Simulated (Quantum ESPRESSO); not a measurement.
# Magnetic state of CrPdO2 from several starts, part 2 of 3

A self-consistent run ends on one state, which hangs on the start. Several orders of CrPdO2 are started in Quantum ESPRESSO and their energies compared.

Quantum ESPRESSO 7.5; PBE; plane waves with GBRV 1.5 PBE potentials, no spin-orbit coupling.

So far, absolute magnetization (μB): step 2 (start 1: ferro +) 2.94.

## Step 3: Run 2, typed as antiferro q=(0,1/2,1/2) +−

The cell is doubled to 8 atoms to hold this order. The wavevector q is in fractions of the reciprocal vectors of the crystal's primitive cell, as the cells of these inputs are built from it; moments change sign between cells as cos(2π q·R).

The input, pw.in:

```
&CONTROL
  calculation = 'scf'
  prefix = 'pwscf'
  outdir = './tmp'
  pseudo_dir = './pseudo'
  disk_io = 'nowf'
/
&SYSTEM
  ibrav = 0
  celldm(1) = 8
  nat = 8
  ntyp = 4
  ecutwfc = 40
  ecutrho = 280
  nbnd = 55
  occupations = 'smearing'
  smearing = 'fd'
  degauss = 0.00734986
  nspin = 2
  starting_magnetization(1) = 0.2143
  starting_magnetization(2) = -0.2143
  starting_magnetization(3) = 0
  starting_magnetization(4) = 0
/
&ELECTRONS
  conv_thr = 1.6d-08
  electron_maxstep = 150
  mixing_beta = 0.3
/
ATOMIC_SPECIES
Cr1    51.9961 cr_pbe_v1.5.uspp.F.UPF
Cr2    51.9961 cr_pbe_v1.5.uspp.F.UPF
Pd    106.4200 pd_pbe_v1.4.uspp.F.UPF
O      15.9990 o_pbe_v1.2.uspp.F.UPF
CELL_PARAMETERS alat
   0.3477229035402    0.2007579119502    1.4218766217815
  -0.6954458070804    0.4015158239003    2.8437532435629
  -0.3477229035402   -0.2007579119738    2.8437532435629
ATOMIC_POSITIONS crystal
Cr1     0.5000000000    0.0000000000    0.5000000000
Cr2     0.5000000000    0.5000000000    0.5000000000
Pd      0.0000000000    0.0000000000    0.0000000000
Pd      0.0000000000    0.5000000000    0.0000000000
O       0.8886740900    0.0000000000    0.8886740900
O       0.8886740900    0.5000000000    0.8886740900
O       0.1113259100    0.0000000000    0.1113259100
O       0.1113259100    0.5000000000    0.1113259100
K_POINTS automatic
8 4 8 0 0 0
```

Started as:

```bash
OMP_NUM_THREADS=1 mpirun -n 4 pw.x -nk 4 -in pw.in > pw.out
```

What it wrote:

```text
[banner, memory and clock lines left out]
Program PWSCF v.7.5 starts

     Message from routine setup:
     using ibrav=0 with symmetry is DISCOURAGED, use correct ibrav instead

     bravais-lattice index     =            0
     lattice parameter (alat)  =       8.0000  a.u.
     unit-cell volume          =     609.8445 (a.u.)^3
     number of atoms/cell      =            8
     number of atomic types    =            4
     number of electrons       =        84.00
     number of Kohn-Sham states=           55
     kinetic-energy cutoff     =      40.0000  Ry
     charge density cutoff     =     280.0000  Ry
     scf convergence threshold =      1.6E-08
     mixing beta               =       0.3000
     number of iterations used =            8  plain     mixing
     Exchange-correlation= SLA  PW   PBE  PBE
                           (   1   4   3   4   0   0   0)

     celldm(1)=   8.000000  celldm(2)=   0.000000  celldm(3)=   0.000000
     celldm(4)=   0.000000  celldm(5)=   0.000000  celldm(6)=   0.000000

     crystal axes: (cart. coord. in units of alat)
               a(1) = (   0.347723   0.200758   1.421877 )
               a(2) = (  -0.695446   0.401516   2.843753 )
               a(3) = (  -0.347723  -0.200758   2.843753 )

     reciprocal axes: (cart. coord. in units 2 pi/alat)
               b(1) = (  1.437927  0.830187  0.234432 )
               b(2) = ( -0.718963  1.245281  0.000000 )
               b(3) = (  0.000000 -1.660375  0.234432 )

     PseudoPot. # 1 for Cr read from file:
     cr_pbe_v1.5.uspp.F.UPF
     Pseudo is Ultrasoft + core correction, Zval = 14.0

     PseudoPot. # 2 for Cr read from file:
     cr_pbe_v1.5.uspp.F.UPF
     Pseudo is Ultrasoft + core correction, Zval = 14.0

     PseudoPot. # 3 for Pd read from file:
     pd_pbe_v1.4.uspp.F.UPF
     Pseudo is Ultrasoft + core correction, Zval = 16.0

     PseudoPot. # 4 for O  read from file:
     o_pbe_v1.2.uspp.F.UPF
     Pseudo is Ultrasoft + core correction, Zval =  6.0

     atomic species   valence    mass     pseudopotential
     Cr1              14.00    51.99610     Cr( 1.00)
     Cr2              14.00    51.99610     Cr( 1.00)
     Pd               16.00   106.42000     Pd( 1.00)
     O                 6.00    15.99900     O ( 1.00)

     Starting magnetic structure
     atomic species   magnetization
     Cr1             0.214
     Cr2            -0.214
     Pd              0.000
     O               0.000

      4 Sym. Ops., with inversion, found

   Cartesian axes

     site n.     atom                  positions (alat units)
         1        Cr1    tau(   1) = (   0.0000000  -0.0000000   2.1328149  )
         2        Cr2    tau(   2) = (  -0.3477229   0.2007579   3.5546916  )
         3        Pd     tau(   3) = (   0.0000000   0.0000000   0.0000000  )
         4        Pd     tau(   4) = (  -0.3477229   0.2007579   1.4218766  )
         5        O      tau(   5) = (   0.0000000  -0.0000000   3.7907547  )
         6        O      tau(   6) = (  -0.3477229   0.2007579   5.2126314  )
         7        O      tau(   7) = (   0.0000000  -0.0000000   0.4748751  )
         8        O      tau(   8) = (  -0.3477229   0.2007579   1.8967517  )

     number of k points=    86  Fermi-Dirac smearing, width (Ry)=  0.0073
                       cart. coord. in units 2pi/alat
        k(    1) = (   0.0000000   0.0000000   0.0000000), wk =   0.0039062
        k(    2) = (   0.0000000  -0.2075468   0.0293040), wk =   0.0156250
        k(    3) = (   0.0000000  -0.4150936   0.0586080), wk =   0.0156250
        k(    4) = (   0.0000000  -0.6226405   0.0879120), wk =   0.0156250
        k(    5) = (  -0.0000000   0.8301873  -0.1172160), wk =   0.0039062
        [... 81 further k-points ...]

     Dense  grid:    48243 G-vectors     FFT dimensions: (  64, 125, 125)

     Smooth grid:    20879 G-vectors     FFT dimensions: (  48,  96,  96)

     Check: negative core charge=   -0.000005
     Generating pointlists ...
     new r_m :   0.1921 (alat units)  1.5370 (a.u.) for type    1
     new r_m :   0.1921 (alat units)  1.5370 (a.u.) for type    2
     new r_m :   0.1959 (alat units)  1.5671 (a.u.) for type    3
     new r_m :   0.1921 (alat units)  1.5370 (a.u.) for type    4

     Initial potential from superposition of free atoms

     starting charge      80.9999, renormalised to      84.0000

     negative rho (up, down):  7.922E-02 7.941E-02
     Starting wfcs are   60 randomized atomic wfcs

     Self-consistent Calculation

     iteration #  1     ecut=    40.00 Ry     beta= 0.30
     Davidson diagonalization with overlap
     ethr =  1.00E-02,  avg # of iterations =  5.1

     negative rho (up, down):  7.569E-02 7.556E-02

     total energy              =    -842.17210477 Ry
     estimated scf accuracy    <      81.00981777 Ry

     total magnetization       =    -0.00 Bohr mag/cell
     absolute magnetization    =     3.21 Bohr mag/cell

     iteration #  2     ecut=    40.00 Ry     beta= 0.30
     Davidson diagonalization with overlap
     ethr =  1.00E-02,  avg # of iterations =  4.6

     negative rho (up, down):  7.874E-02 7.859E-02

     total energy              =    -872.29870042 Ry
     estimated scf accuracy    <     166.98574754 Ry

     total magnetization       =     0.00 Bohr mag/cell
     absolute magnetization    =     0.34 Bohr mag/cell

     [... further iterations left out ...]

     iteration # 29     ecut=    40.00 Ry     beta= 0.30
     Davidson diagonalization with overlap
     ethr =  6.25E-11,  avg # of iterations =  2.0

     negative rho (up, down):  8.238E-02 8.290E-02

     total energy              =    -877.80710723 Ry
     estimated scf accuracy    <       0.00000002 Ry

     total magnetization       =    -0.00 Bohr mag/cell
     absolute magnetization    =     5.77 Bohr mag/cell

     iteration # 30     ecut=    40.00 Ry     beta= 0.30
     Davidson diagonalization with overlap
     ethr =  2.04E-11,  avg # of iterations =  2.0

     negative rho (up, down):  8.238E-02 8.290E-02

     Magnetic moment per site  (integrated on atomic sphere of radius R)
     atom   1 (R=0.192)  charge= 10.8969  magn=  2.2405
     atom   2 (R=0.192)  charge= 10.8964  magn= -2.2402
     atom   3 (R=0.196)  charge= 12.0093  magn= -0.0140
     atom   4 (R=0.196)  charge= 12.0103  magn=  0.0140
     atom   5 (R=0.192)  charge=  5.4775  magn= -0.0003
     atom   6 (R=0.192)  charge=  5.4781  magn=  0.0003
     atom   7 (R=0.192)  charge=  5.4775  magn= -0.0003
     atom   8 (R=0.192)  charge=  5.4781  magn=  0.0003

     End of self-consistent calculation

     Number of k-points >= 100: set verbosity='high' to print the bands.

     the Fermi energy is    13.3313 ev

!    total energy              =    -877.80710723 Ry
     estimated scf accuracy    <       0.00000002 Ry
     smearing contrib. (-TS)   =      -0.00648278 Ry
     internal energy E=F+TS    =    -877.80062444 Ry

     The total energy is F=E-TS. E is the sum of the following terms:
     one-electron contribution =    -319.18993128 Ry
     hartree contribution      =     212.05965126 Ry
     xc contribution           =    -137.04659119 Ry
     ewald contribution        =    -633.62375323 Ry

     total magnetization       =     0.00 Bohr mag/cell
     absolute magnetization    =     5.77 Bohr mag/cell

     convergence has been achieved in  30 iterations
```

Wall time 39 min (4 MPI ranks of Arm Neoverse V1, shared host); peak memory 1.9 GiB.

Spin moment in the atom's sphere by atom:

```csv
atom,spin moment in the atom's sphere (μB)
Cr1,2.24
Cr2,-2.24
Pd3,-0.01
Pd4,0.01
O5,0.00
O6,0.00
O7,0.00
O8,0.00
```

This step gave:

```
smearing term TS       : 0.08820 eV
magnetization          : 0 μB
absolute magnetization : 5.775 μB
final state            : antiferromagnetic
```

Spin density in the ac plane at fractional y = 0.000, with atoms of Cr and Pd and O within 0.2 Å of it.

Ten even steps from '0' (-0.1 e/Å³) to '9' (3.2 e/Å³), each cell a mean:
```
00000000000000000
00000000000000000
00000000000000000
00000000000000000
00000000000000000
00000000000000000
00000000000000000
00000000000000000
00011000000000000
00012311000000000
00001375410000000
00000039972000000
00000002897200000
00000000135620000
00000000001131000
00000000000001100
00000000000000000
00000000000000000
00000000000000000
00000000000000000
00000000000000000
00000000000000000
00000000000000000
00000000000000000
```
Columns run along a (6.3 Å), rows up along c (12.2 Å). Atoms in or near the plane, at fractional coordinates: Cr at (0.50, 0.50), Pd at (0.00, 0.00), O at (0.89, 0.89), O at (0.11, 0.11).

Valence density in the ac plane at fractional y = 0.000, with atoms of Cr and Pd and O within 0.2 Å of it. It is the smooth field of the valence electrons, not physical close to the nuclei.

Ten even steps from '0' (0 e/Å³) to '9' (13 e/Å³), each cell a mean:
```
13410000000122103
25741000000014420
01353000000001453
30011100000000034
32000000000000001
01100000000000000
00000000000000000
00000000000000000
00001000000000000
00001431000000000
00000399300000000
00000039661000000
00000001788200000
00000000049710000
00000000001331000
00000000000000000
00000000000000000
00000000000000000
00000000000000011
31000000000000013
44200000000012101
13531000000014530
10243100000001675
23012200000100150
```
Columns run along a (6.3 Å), rows up along c (12.2 Å). Atoms in or near the plane, at fractional coordinates: Cr at (0.50, 0.50), Pd at (0.00, 0.00), O at (0.89, 0.89), O at (0.11, 0.11).

## Step 4: Run 3 (antiferro q=(0,0,1/2) +−)

This order needs a doubled cell of 8 atoms.

The input, pw.in:

```
&CONTROL
  calculation = 'scf'
  prefix = 'pwscf'
  outdir = './tmp'
  pseudo_dir = './pseudo'
  disk_io = 'nowf'
/
&SYSTEM
  ibrav = 0
  celldm(1) = 8
  nat = 8
  ntyp = 4
  ecutwfc = 40
  ecutrho = 280
  nbnd = 55
  occupations = 'smearing'
  smearing = 'fd'
  degauss = 0.00734986
  nspin = 2
  starting_magnetization(1) = 0.2143
  starting_magnetization(2) = -0.2143
  starting_magnetization(3) = 0
  starting_magnetization(4) = 0
/
&ELECTRONS
  conv_thr = 1.6d-08
  electron_maxstep = 150
  mixing_beta = 0.3
/
ATOMIC_SPECIES
Cr1    51.9961 cr_pbe_v1.5.uspp.F.UPF
Cr2    51.9961 cr_pbe_v1.5.uspp.F.UPF
Pd    106.4200 pd_pbe_v1.4.uspp.F.UPF
O      15.9990 o_pbe_v1.2.uspp.F.UPF
CELL_PARAMETERS alat
   0.3477229035402    0.2007579119502    1.4218766217815
  -0.3477229035402    0.2007579119502    1.4218766217815
   0.0000000000000   -0.8030316478479    2.8437532435629
ATOMIC_POSITIONS crystal
Cr1     0.5000000000    0.5000000000    0.2500000000
Cr2     0.5000000000    0.5000000000    0.7500000000
Pd      0.0000000000    0.0000000000    0.0000000000
Pd      0.0000000000    0.0000000000    0.5000000000
O       0.8886740900    0.8886740900    0.4443370450
O       0.8886740900    0.8886740900    0.9443370450
O       0.1113259100    0.1113259100    0.0556629550
O       0.1113259100    0.1113259100    0.5556629550
K_POINTS automatic
8 8 4 0 0 0
```

What it wrote:

```text
     [... lines left out ...]
Program PWSCF v.7.5 starts
     [... lines left out ...]
     number of atoms/cell      =            8
     [... lines left out ...]
     number of electrons       =        84.00
     number of Kohn-Sham states=           55
     kinetic-energy cutoff     =      40.0000  Ry
     charge density cutoff     =     280.0000  Ry
     scf convergence threshold =      1.6E-08
     [... lines left out ...]
      4 Sym. Ops., with inversion, found ( 2 have fractional translation)
     [... lines left out ...]
     number of k points=    78  Fermi-Dirac smearing, width (Ry)=  0.0073
     [... lines left out ...]
     iteration # 27     ecut=    40.00 Ry     beta= 0.30
     [... lines left out ...]
     Magnetic moment per site  (integrated on atomic sphere of radius R)
     atom   1 (R=0.192)  charge= 10.8961  magn=  2.2361
     atom   2 (R=0.192)  charge= 10.8962  magn= -2.2361
     atom   3 (R=0.196)  charge= 12.0097  magn= -0.0000
     atom   4 (R=0.196)  charge= 12.0097  magn= -0.0000
     atom   5 (R=0.192)  charge=  5.4778  magn= -0.0062
     atom   6 (R=0.192)  charge=  5.4778  magn=  0.0062
     atom   7 (R=0.192)  charge=  5.4778  magn= -0.0062
     atom   8 (R=0.192)  charge=  5.4778  magn=  0.0062
     [... lines left out ...]
     the Fermi energy is    13.3247 ev
!    total energy              =    -877.80788289 Ry
     estimated scf accuracy    <       0.00000001 Ry
     smearing contrib. (-TS)   =      -0.00627940 Ry
     [... lines left out ...]
     total magnetization       =    -0.00 Bohr mag/cell
     absolute magnetization    =     5.73 Bohr mag/cell
     convergence has been achieved in  27 iterations
```

Elapsed: 14 min, on 4 MPI ranks; peak memory 1.3 GiB; 58 min of CPU time.

Spin moment in the atom's sphere by atom:

```csv
atom,spin moment in the atom's sphere (μB)
Cr1,2.24
Cr2,-2.24
Pd3,0.00
Pd4,0.00
O5,-0.01
O6,0.01
O7,-0.01
O8,0.01
```

This step gave:

```
smearing term TS       : 0.08544 eV
magnetization          : 0 μB
absolute magnetization : 5.726 μB
final state            : antiferromagnetic
```

[end of part 2 of 3]

[Logs and program files are shortened in this print: banners, set-up blocks, solver, clock and traceback lines can be left out without a mark of their own.]

[Logs are printed without paths, hosts, clocks, repeated set-up lines and the standing remarks that a program may print on its own settings, such as how far it seeks lower states.]

[Hosts, paths, dates, database ids (printed as entryN), source tags and the programs' standing remarks are cut or masked in the printed files.]

[Where a cell is said to come from a database of computed structures, the database is the Materials Project.]
